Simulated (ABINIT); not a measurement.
**Ag3SI (Pm-3m): G0W0 with and without spin-orbit coupling**

Aim: spinor G0W0 for Ag3SI (Pm-3m) beside the scalar-relativistic result.

Method: PBEsol and many-body steps on it, plane waves, in ABINIT 10.8.3.

### 1. The starting structure

The structure is cubic, space group Pm-3m (No. 221). Conventional cell: a = 4.890 Å, b = 4.890 Å, c = 4.890 Å, α = 90.00°, β = 90.00°, γ = 90.00°. Nearest to Ag lie 2 S at 2.45 Å and 4 I at 3.46 Å and 8 Ag at 3.46 Å. S has 6 Ag at 2.45 Å nearest. Nearest to I lie 12 Ag at 3.46 Å. Farther neighbours and most contacts between anions are not listed.

As a file:

```cif
data_structure
_symmetry_space_group_name_H-M 'P 1'
_symmetry_Int_Tables_number 1
_cell_length_a 4.8900
_cell_length_b 4.8900
_cell_length_c 4.8900
_cell_angle_alpha 90.000
_cell_angle_beta 90.000
_cell_angle_gamma 90.000
_cell_volume 116.93
loop_
_atom_site_label
_atom_site_type_symbol
_atom_site_fract_x
_atom_site_fract_y
_atom_site_fract_z
_atom_site_occupancy
Ag1 Ag 0.50000 0.50000 0.00000 1
Ag2 Ag 0.00000 0.50000 0.50000 1
Ag3 Ag 0.50000 0.00000 0.50000 1
S4 S 0.50000 0.50000 0.50000 1
I5 I 0.00000 0.00000 0.00000 1
```

The cell and positions come from the Crystallography Open Database and are kept as given unless a step says otherwise. Spin-orbit coupling is left out unless a step names it.

### 2. Empty states on the mesh, 2×2×2 mesh, 100 bands

This step: ABINIT 10.8.3; DFT, PBEsol, plane waves, norm-conserving pseudopotentials.

The sums over transitions need many empty states on a uniform mesh; this step solves for them.

The input, run.abi:

```
acell 3*1.0 Angstrom
rprim 
  4.890000000000 0.000000000000 0.000000000000
  0.000000000000 4.890000000000 0.000000000000
  0.000000000000 0.000000000000 4.890000000000
ntypat 3
znucl 47 16 53
natom 5
typat 1 1 1 2 3
xred 
  0.500000000000 0.500000000000 0.000000000000
  0.000000000000 0.500000000000 0.500000000000
  0.500000000000 0.000000000000 0.500000000000
  0.500000000000 0.500000000000 0.500000000000
  0.000000000000 0.000000000000 0.000000000000
pp_dirpath "pseudos"
pseudos "Ag.upf, S.upf, I.upf"
ecut 37
ngkpt 2 2 2
nshiftk 1
shiftk 0 0 0
kptopt 1
chksymbreak 0
iscf -2
irdden 1
istwfk *1
nband 100
nbdbuf 8
tolwfr 1e-09
nstep 60
prtvol 0
indata_prefix "in"
outdata_prefix "out"
tmpdata_prefix "tmp"
```

The run is started by

```bash
$ OMP_NUM_THREADS=1 mpirun -n 4 abinit run.abi > log
```

Numbers of over 12 decimals in the logs are rounded to 6 here.

Log:

```text
.Version 10.8.3 of ABINIT. v10.8.2 released Aug 2026.

 Symmetries : space group Pm -3 m (#221); Bravais cP (primitive cubic)
[... echo of the input left out ...]
== DATASET  1 ==================================================================
-   mpi_nproc: 4, omp_nthreads: 1 (-1 if OMP is not activated)

--- !DatasetInfo
iteration_state: {dtset: 1, }
dimensions: {natom: 5, nkpt: 4, mband: 100, nsppol: 1, nspinor: 1, nspden: 1, mpw: 8480, }
cutoff_energies: {ecut:  37.0, pawecutdg:  -1.0, }
[...]
1.18895    1.18895    1.18895    1.21848    1.22234    1.23970    1.23970    1.23970
   1.28152    1.28152    1.28152    1.30602    1.30602    1.31910    1.31910    1.36168
   1.36168    1.36168    1.36290    1.43099
 prteigrs : prtvol=0 or 1, do not print more k-points.

== END DATASET(S) ==============================================================
================================================================================

 -outvars: echo values of variables after computation  --------
            nband         100
             nkpt           4
          spgroup         221
 [... the other variables as echoed above ...]

 Calculation completed.
```

Run time: 34 s. Hardware: 4 MPI ranks of Arm Neoverse V1, shared host; peak memory 0.38 GiB; 2.3 min of CPU time.

Numbers from this step:

```yaml
gap: 0.6743 eV
k_of_the_valence_top: 0.5, 0.5, 0
k_of_the_conduction_bottom: 0, 0, 0
least_direct_gap: 0.9045 eV
k_points_computed: 4
lowest_point_of_the_top_converged_band_above_the_valence_top: 29.79 eV
```

On this mesh the gap is 0.674 eV.

The density comes from a self-consistent run that is not shown.

### 3. Screening, 2×2×2 mesh, 92 bands, screening to 98 eV

The RPA dielectric matrix is built and inverted for each q.

This step: RPA screening on PBEsol, plane waves, norm-conserving pseudopotentials.

Edit run.abi of step 2 so:

```diff
@@ -23,10 +23,11 @@
 chksymbreak 0
-iscf -2
-irdden 1
 istwfk *1
-nband 100
-nbdbuf 8
-tolwfr 1e-09
-nstep 60
-prtvol 0
+occopt 1
+irdwfk 1
+optdriver 3
+nband 92
+ecuteps 3.6
+inclvkb 0
+awtr 1
+symchi 1
 indata_prefix "in"
```

Log:

```text
.Version 10.8.3 of ABINIT. v10.8.2 released Aug 2026.

 Symmetries : space group Pm -3 m (#221); Bravais cP (primitive cubic)
[... echo of the input left out ...]
== DATASET  1 ==================================================================
-   mpi_nproc: 4, omp_nthreads: 1 (-1 if OMP is not activated)

--- !DatasetInfo
iteration_state: {dtset: 1, }
dimensions: {natom: 5, nkpt: 4, mband: 92, nsppol: 1, nspinor: 1, nspden: 1, mpw: 8480, }
cutoff_energies: {ecut:  37.0, pawecutdg:  -1.0, }
electrons: {nelect:   7.00000000E+01, charge:   0.00000000E+00, occopt:   1.00000000E+00, tsmear:   1.00000000E-02, }

 SCREENING: Calculation of the susceptibility and dielectric matrices

 Based on a program developped by R.W. Godby, V. Olevano, G. Onida, and L. Reining.
 Incorporated in ABINIT by V. Olevano, G.-M. Rignanese, and M. Torrent.
.Using double precision arithmetic ; gwpc =  8

[... cell and pseudopotentials left out ...]
--------------------------------------------------------------------------------

 ==== K-mesh for the wavefunctions ====
 Number of points in the irreducible wedge :     4
[... list of points left out ...]
 Together with 48 symmetry operations and time-reversal symmetry
 yields     8 points in the full Brillouin Zone.

 ==== Q-mesh for the screening function ====
 Number of points in the irreducible wedge :     4
[... list of points left out ...]
 Together with 48 symmetry operations and time-reversal symmetry
 yields     8 points in the full Brillouin Zone.

 setmesh: FFT mesh size selected  =    36x   36x   36
          total number of points  =        46656

 vcoul_init : cutoff-mode = AUXILIARY_FUNCTION
 q-points for optical limit:   1
     1)      0.000010    0.000020    0.000030

- screening: taking advantage of time-reversal symmetry
- Maximum band index for partially occupied states nbvw = 35
- Remaining bands to be divided among processors   nbcw = 57
- Number of bands treated by each node ~14

 Number of electrons calculated from density =   70.0000; Expected =   70.0000
 average of density, n =  0.088710
 r_s =    1.3910
 omega_plasma =   28.7305 [eV]

 calculating chi0 at frequencies [eV] :
  1    0.000000E+00    0.000000E+00
  2    0.000000E+00    2.873049E+01

--------------------------------------------------------------------------------
  q-point number  1        q = ( 0.000000, 0.000000, 0.000000) [r.l.u.]
--------------------------------------------------------------------------------
[... chi0 elements left out ...]
 For q-point:  0.000010 0.000020 0.000030
  dielectric constant =  22.0644
  dielectric constant without local fields =  23.5667

  Average fulfillment of the sum rule on Im[epsilon] for q-point    1 :     31.59  [%]
[... wings left out ...]
  q-point number  2        q = ( 0.500000, 0.000000, 0.000000) [r.l.u.]
--------------------------------------------------------------------------------
[... chi0 elements left out ...]
  Average fulfillment of the sum rule on Im[epsilon] for q-point    2 :     38.36  [%]

 [... 2 further q-points ...]
```

Run time: 11 s. Hardware: 4 MPI ranks; peak memory 1 GiB; 45 s of CPU time.

This step gave:

| Quantity | Value |
| --- | --- |
| ε∞ with local fields, on this mesh, along the program's q direction | 22.06 |
| the same without local fields | 23.57 |
| plasma frequency | 28.73 eV |
| plane waves in the screening matrix | 251 |

Local fields lower ε∞ by 6 %. On a Γ-centred mesh this coarse the value itself is usually too large, while a short band sum pulls it down.

### 4. Scalar-relativistic

The self-energy is evaluated for the states that the input lists, and the levels follow from it, in one-shot runs by the linearised quasiparticle equation.

This step: G0W0 on PBEsol, plane waves, norm-conserving pseudopotentials.

Edit run.abi of step 3 so:

```diff
@@ -26,8 +26,17 @@
 irdwfk 1
-optdriver 3
+optdriver 4
 nband 92
+gwcalctyp 0
+ecutsigx 37
+symsigma 1
+nkptgw 2
+kptgw 
+  0.5000000000 0.5000000000 0.0000000000
+  0.0000000000 0.0000000000 0.0000000000
+bdgw 
+  34 37
+  33 38
 ecuteps 3.6
-inclvkb 0
-awtr 1
-symchi 1
+irdscr 1
+ppmodel 1
 indata_prefix "in"
```

Log:

```text
.Version 10.8.3 of ABINIT. v10.8.2 released Aug 2026.

 Symmetries : space group Pm -3 m (#221); Bravais cP (primitive cubic)
[... echo of the input left out ...]
== DATASET  1 ==================================================================
-   mpi_nproc: 4, omp_nthreads: 1 (-1 if OMP is not activated)

--- !DatasetInfo
iteration_state: {dtset: 1, }
dimensions: {natom: 5, nkpt: 4, mband: 92, nsppol: 1, nspinor: 1, nspden: 1, mpw: 8480, }
cutoff_energies: {ecut:  37.0, pawecutdg:  -1.0, }
electrons: {nelect:   7.00000000E+01, charge:   0.00000000E+00, occopt:   1.00000000E+00, tsmear:   1.00000000E-02, }

 SIGMA: Calculation of the GW corrections

 Based on a program developped by R.W. Godby, V. Olevano, G. Onida, and L. Reining.
 Incorporated in ABINIT by V. Olevano, G.-M. Rignanese, and M. Torrent.
.Using double precision arithmetic ; gwpc =  8

[... cell and pseudopotentials left out ...]
--------------------------------------------------------------------------------

 ==== K-mesh for the wavefunctions ====
 Number of points in the irreducible wedge :     4
[... list of points left out ...]
 Together with 48 symmetry operations and time-reversal symmetry
 yields     8 points in the full Brillouin Zone.

 ==== Q-mesh for screening function ====
 Number of points in the irreducible wedge :     4
[... list of points left out ...]
 Together with 48 symmetry operations and time-reversal symmetry
 yields     8 points in the full Brillouin Zone.

 vcoul_init : cutoff-mode = AUXILIARY_FUNCTION
 q-points for optical limit:   1
     1)      0.000010    0.000020    0.000030
 setmesh: FFT mesh size selected  =    54x   54x   54
          total number of points  =       157464

 Number of electrons calculated from density =   70.0000; Expected =   70.0000
 average of density, n =  0.088710
 r_s =    1.3910
 omega_plasma =   28.7305 [eV]

 === KS Band Gaps ===
  >>>> For spin  1
   Minimum direct gap =   0.9045 [eV], located at k-point      :   0.5000  0.5000  0.0000
   Fundamental gap    =   0.6742 [eV], Top of valence bands at :   0.5000  0.5000  0.0000
                                       Bottom of conduction at :   0.0000  0.0000  0.0000
 SIGMA fundamental parameters:
 PLASMON POLE MODEL  1
 number of plane-waves for SigmaX                 8409
 number of plane-waves for SigmaC and W            251
 number of plane-waves for wavefunctions          8409
 number of bands                                    92
 number of independent spin polarizations            1
 number of spinorial components                      1
 number of k-points in IBZ                           4
 number of q-points in IBZ                           4
 number of symmetry operations                      48
 number of k-points in BZ                            8
 number of q-points in BZ                            8
 number of frequencies for dSigma/dE                 9
 frequency step for dSigma/dE [eV]                0.25
 number of omega for Sigma on real axis              0
 max omega for Sigma on real axis  [eV]           0.00
 zcut for avoiding poles [eV]                     0.10

 EPSILON^-1 parameters (SCR file):
 dimension of the eps^-1 matrix on file            251
 dimension of the eps^-1 matrix used               251
 number of plane-waves for wavefunctions          8409
 number of bands                                    92
 number of q-points in IBZ                           4
 number of frequencies                               2
 number of real frequencies                          1
 number of imag frequencies                          1

 matrix elements of self-energy operator (all in [eV])

 Perturbative Calculation

--- !SelfEnergy_ee
iteration_state: {dtset: 1, }
kpoint     : [   0.500,    0.500,    0.000, ]
spin       : 1
KS_gap     :    0.904
QP_gap     :    1.648
Delta_QP_KS:    0.744
data: !SigmaeeData |
     Band     E0 <VxcDFT>   SigX SigC(E0)      Z dSigC/dE  Sig(E)    E-E0       E
       34   5.745 -17.398 -20.387   3.212   0.790  -0.266 -17.222   0.177   5.922
       35   5.745 -17.398 -20.387   3.212   0.790  -0.266 -17.222   0.177   5.922
       36   6.650 -11.398  -6.791  -3.470   0.810  -0.235 -10.478   0.921   7.570
       37   7.605  -9.347  -5.307  -3.330   0.814  -0.228  -8.769   0.578   8.183

--- !SelfEnergy_ee
iteration_state: {dtset: 1, }
kpoint     : [   0.000,    0.000,    0.000, ]
spin       : 1
KS_gap     :    2.364
QP_gap     :    3.265
Delta_QP_KS:    0.901
data: !SigmaeeData |
     Band     E0 <VxcDFT>   SigX SigC(E0)      Z dSigC/dE  Sig(E)    E-E0       E
       33   4.056 -11.567 -14.342   2.770   0.786  -0.273 -11.571  -0.003   4.052
       34   4.056 -11.567 -14.342   2.770   0.786  -0.273 -11.571  -0.003   4.052
       35   4.056 -11.567 -14.342   2.770   0.786  -0.273 -11.571  -0.003   4.052
       36   6.419 -15.054 -11.264  -2.667   0.799  -0.251 -14.156   0.898   7.317
       37   7.703 -12.962  -8.540  -3.255   0.808  -0.238 -12.019   0.943   8.646
       38   7.703 -12.962  -8.540  -3.255   0.808  -0.238 -12.019   0.943   8.646

== END DATASET(S) ==============================================================
================================================================================

 -outvars: echo values of variables after computation  --------
           etotal      0.0000000000E+00
            nband          92
             nkpt           4
          spgroup         221
 [... the other variables as echoed above ...]

 Calculation completed.
```

Run time: 8.6 s. Hardware: 4 MPI ranks; peak memory 1.1 GiB; 34 s of CPU time.

Numbers from this step:

| Item | Value |
| --- | --- |
| G0W0 gap on the points computed | 1.395 eV |
| starting gap on the mesh | 0.6743 eV |
| k of the valence top | 0.5, 0.5, 0 |
| k of the conduction bottom | 0, 0, 0 |
| Z at the valence top | 0.79 |
| Z at the conduction bottom | 0.799 |
| least direct G0W0 gap on the computed points | 1.648 eV |

The gap on the mesh goes from 0.67 eV to 1.40 eV, a correction of +0.72 eV.

### 5. Empty states on the mesh, 2×2×2 mesh, 202 bands

This step: DFT, PBEsol with spin-orbit coupling, plane waves, norm-conserving pseudopotentials.

Edit run.abi of step 4 so:

```diff
@@ -18,2 +18,3 @@
 ecut 37
+nspinor 2
 ngkpt 2 2 2
@@ -23,20 +24,10 @@
 chksymbreak 0
+iscf -2
+irdden 1
 istwfk *1
-occopt 1
-irdwfk 1
-optdriver 4
-nband 92
-gwcalctyp 0
-ecutsigx 37
-symsigma 1
-nkptgw 2
-kptgw 
-  0.5000000000 0.5000000000 0.0000000000
-  0.0000000000 0.0000000000 0.0000000000
-bdgw 
-  34 37
-  33 38
-ecuteps 3.6
-irdscr 1
-ppmodel 1
+nband 202
+nbdbuf 18
+tolwfr 1e-09
+nstep 60
+prtvol 0
 indata_prefix "in"
```

Log:

```text
.Version 10.8.3 of ABINIT. v10.8.2 released Aug 2026.

 Symmetries : space group Pm -3 m (#221); Bravais cP (primitive cubic)
[... echo of the input left out ...]
== DATASET  1 ==================================================================
-   mpi_nproc: 4, omp_nthreads: 1 (-1 if OMP is not activated)

--- !DatasetInfo
iteration_state: {dtset: 1, }
dimensions: {natom: 5, nkpt: 4, mband: 202, nsppol: 1, nspinor: 2, nspden: 1, mpw: 8480, }
cutoff_energies: {ecut:  37.0, pawecutdg:  -1.0, }
[...]
1.30619    1.30619    1.31899    1.31899    1.31899    1.31899    1.36152    1.36152
   1.36152    1.36152    1.36306    1.36306    1.36308    1.36308    1.43090    1.43103
   1.43124    1.43141
 prteigrs : prtvol=0 or 1, do not print more k-points.

== END DATASET(S) ==============================================================
================================================================================

 -outvars: echo values of variables after computation  --------
            nband         202
             nkpt           4
          spgroup         221
 [... the other variables as echoed above ...]

 Calculation completed.
```

Elapsed: 4 min, on 4 MPI ranks; peak memory 0.63 GiB.

This step gave:

| Quantity | Value |
| --- | --- |
| gap | 0.4917 eV |
| k of the valence top | 0.5, 0.5, 0 |
| k of the conduction bottom | 0, 0, 0 |
| least direct gap | 0.7132 eV |
| k points computed | 4 |
| lowest point of the top converged band, above the valence top | 29.60 eV |

On this mesh the gap is 0.492 eV.

The density comes from a self-consistent run that is not shown, made with spin-orbit coupling and fully relativistic files.

### 6. Screening, 2×2×2 mesh, 184 bands, screening to 98 eV

This step: RPA screening on PBEsol with spin-orbit coupling, plane waves, norm-conserving pseudopotentials.

Edit run.abi of step 5 so:

```diff
@@ -24,10 +24,11 @@
 chksymbreak 0
-iscf -2
-irdden 1
 istwfk *1
-nband 202
-nbdbuf 18
-tolwfr 1e-09
-nstep 60
-prtvol 0
+occopt 1
+irdwfk 1
+optdriver 3
+nband 184
+ecuteps 3.6
+inclvkb 0
+awtr 1
+symchi 1
 indata_prefix "in"
```

Log:

```text
.Version 10.8.3 of ABINIT. v10.8.2 released Aug 2026.

 Symmetries : space group Pm -3 m (#221); Bravais cP (primitive cubic)
[... echo of the input left out ...]
== DATASET  1 ==================================================================
-   mpi_nproc: 4, omp_nthreads: 1 (-1 if OMP is not activated)

--- !DatasetInfo
iteration_state: {dtset: 1, }
dimensions: {natom: 5, nkpt: 4, mband: 184, nsppol: 1, nspinor: 2, nspden: 1, mpw: 8480, }
cutoff_energies: {ecut:  37.0, pawecutdg:  -1.0, }
electrons: {nelect:   7.00000000E+01, charge:   0.00000000E+00, occopt:   1.00000000E+00, tsmear:   1.00000000E-02, }

 SCREENING: Calculation of the susceptibility and dielectric matrices

 Based on a program developped by R.W. Godby, V. Olevano, G. Onida, and L. Reining.
 Incorporated in ABINIT by V. Olevano, G.-M. Rignanese, and M. Torrent.
.Using double precision arithmetic ; gwpc =  8

[... cell and pseudopotentials left out ...]
--------------------------------------------------------------------------------

 ==== K-mesh for the wavefunctions ====
 Number of points in the irreducible wedge :     4
[... list of points left out ...]
 Together with 48 symmetry operations and time-reversal symmetry
 yields     8 points in the full Brillouin Zone.

 ==== Q-mesh for the screening function ====
 Number of points in the irreducible wedge :     4
[... list of points left out ...]
 Together with 48 symmetry operations and time-reversal symmetry
 yields     8 points in the full Brillouin Zone.

 setmesh: FFT mesh size selected  =    36x   36x   36
          total number of points  =        46656

 vcoul_init : cutoff-mode = AUXILIARY_FUNCTION
 q-points for optical limit:   1
     1)      0.000010    0.000020    0.000030

- screening: taking advantage of time-reversal symmetry
- Maximum band index for partially occupied states nbvw = 70
- Remaining bands to be divided among processors   nbcw = 114
- Number of bands treated by each node ~28

 Number of electrons calculated from density =   70.0000; Expected =   70.0000
 average of density, n =  0.088710
 r_s =    1.3910
 omega_plasma =   28.7305 [eV]

 calculating chi0 at frequencies [eV] :
  1    0.000000E+00    0.000000E+00
  2    0.000000E+00    2.873049E+01

--------------------------------------------------------------------------------
  q-point number  1        q = ( 0.000000, 0.000000, 0.000000) [r.l.u.]
--------------------------------------------------------------------------------
[... chi0 elements left out ...]
 For q-point:  0.000010 0.000020 0.000030
  dielectric constant =  26.2018
  dielectric constant without local fields =  27.9338

  Average fulfillment of the sum rule on Im[epsilon] for q-point    1 :     31.61  [%]
[... wings left out ...]
  q-point number  2        q = ( 0.500000, 0.000000, 0.000000) [r.l.u.]
--------------------------------------------------------------------------------
[... chi0 elements left out ...]
  Average fulfillment of the sum rule on Im[epsilon] for q-point    2 :     38.47  [%]

 [... 2 further q-points ...]
```

Wall time 86 s (4 MPI ranks); peak memory 3 GiB.

This step gave:

* ε∞ with local fields, on this mesh, along the program's q direction: 26.20
* the same without local fields: 27.93
* plasma frequency: 28.73 eV
* plane waves in the screening matrix: 251

[end of part 1 of 2]

[Paths, hosts, dates, memory and timing lines, banners, echoed tables and standing remarks are left out of the program output.]

[Logs are printed without paths, hosts, clocks, repeated set-up lines and the standing remarks that a program may print on its own settings, such as how far it seeks lower states.]

[Runs of the session that timed out or met a known fault of the program may be left out.]

[Hosts, paths, dates, database ids (printed as entryN), source tags and the programs' standing remarks are cut or masked in the printed files.]

[G0W0 gaps are taken among the corrected bands and points alone; a level outside them can change the order at an edge.]

[Where the unnamed code stands beside ABINIT at settings called matched, ABINIT's density can come from a denser mesh and the files from another edition; pairs whose starting gaps differed by over 0.03 eV were left out, so agreement reads better than it is.]
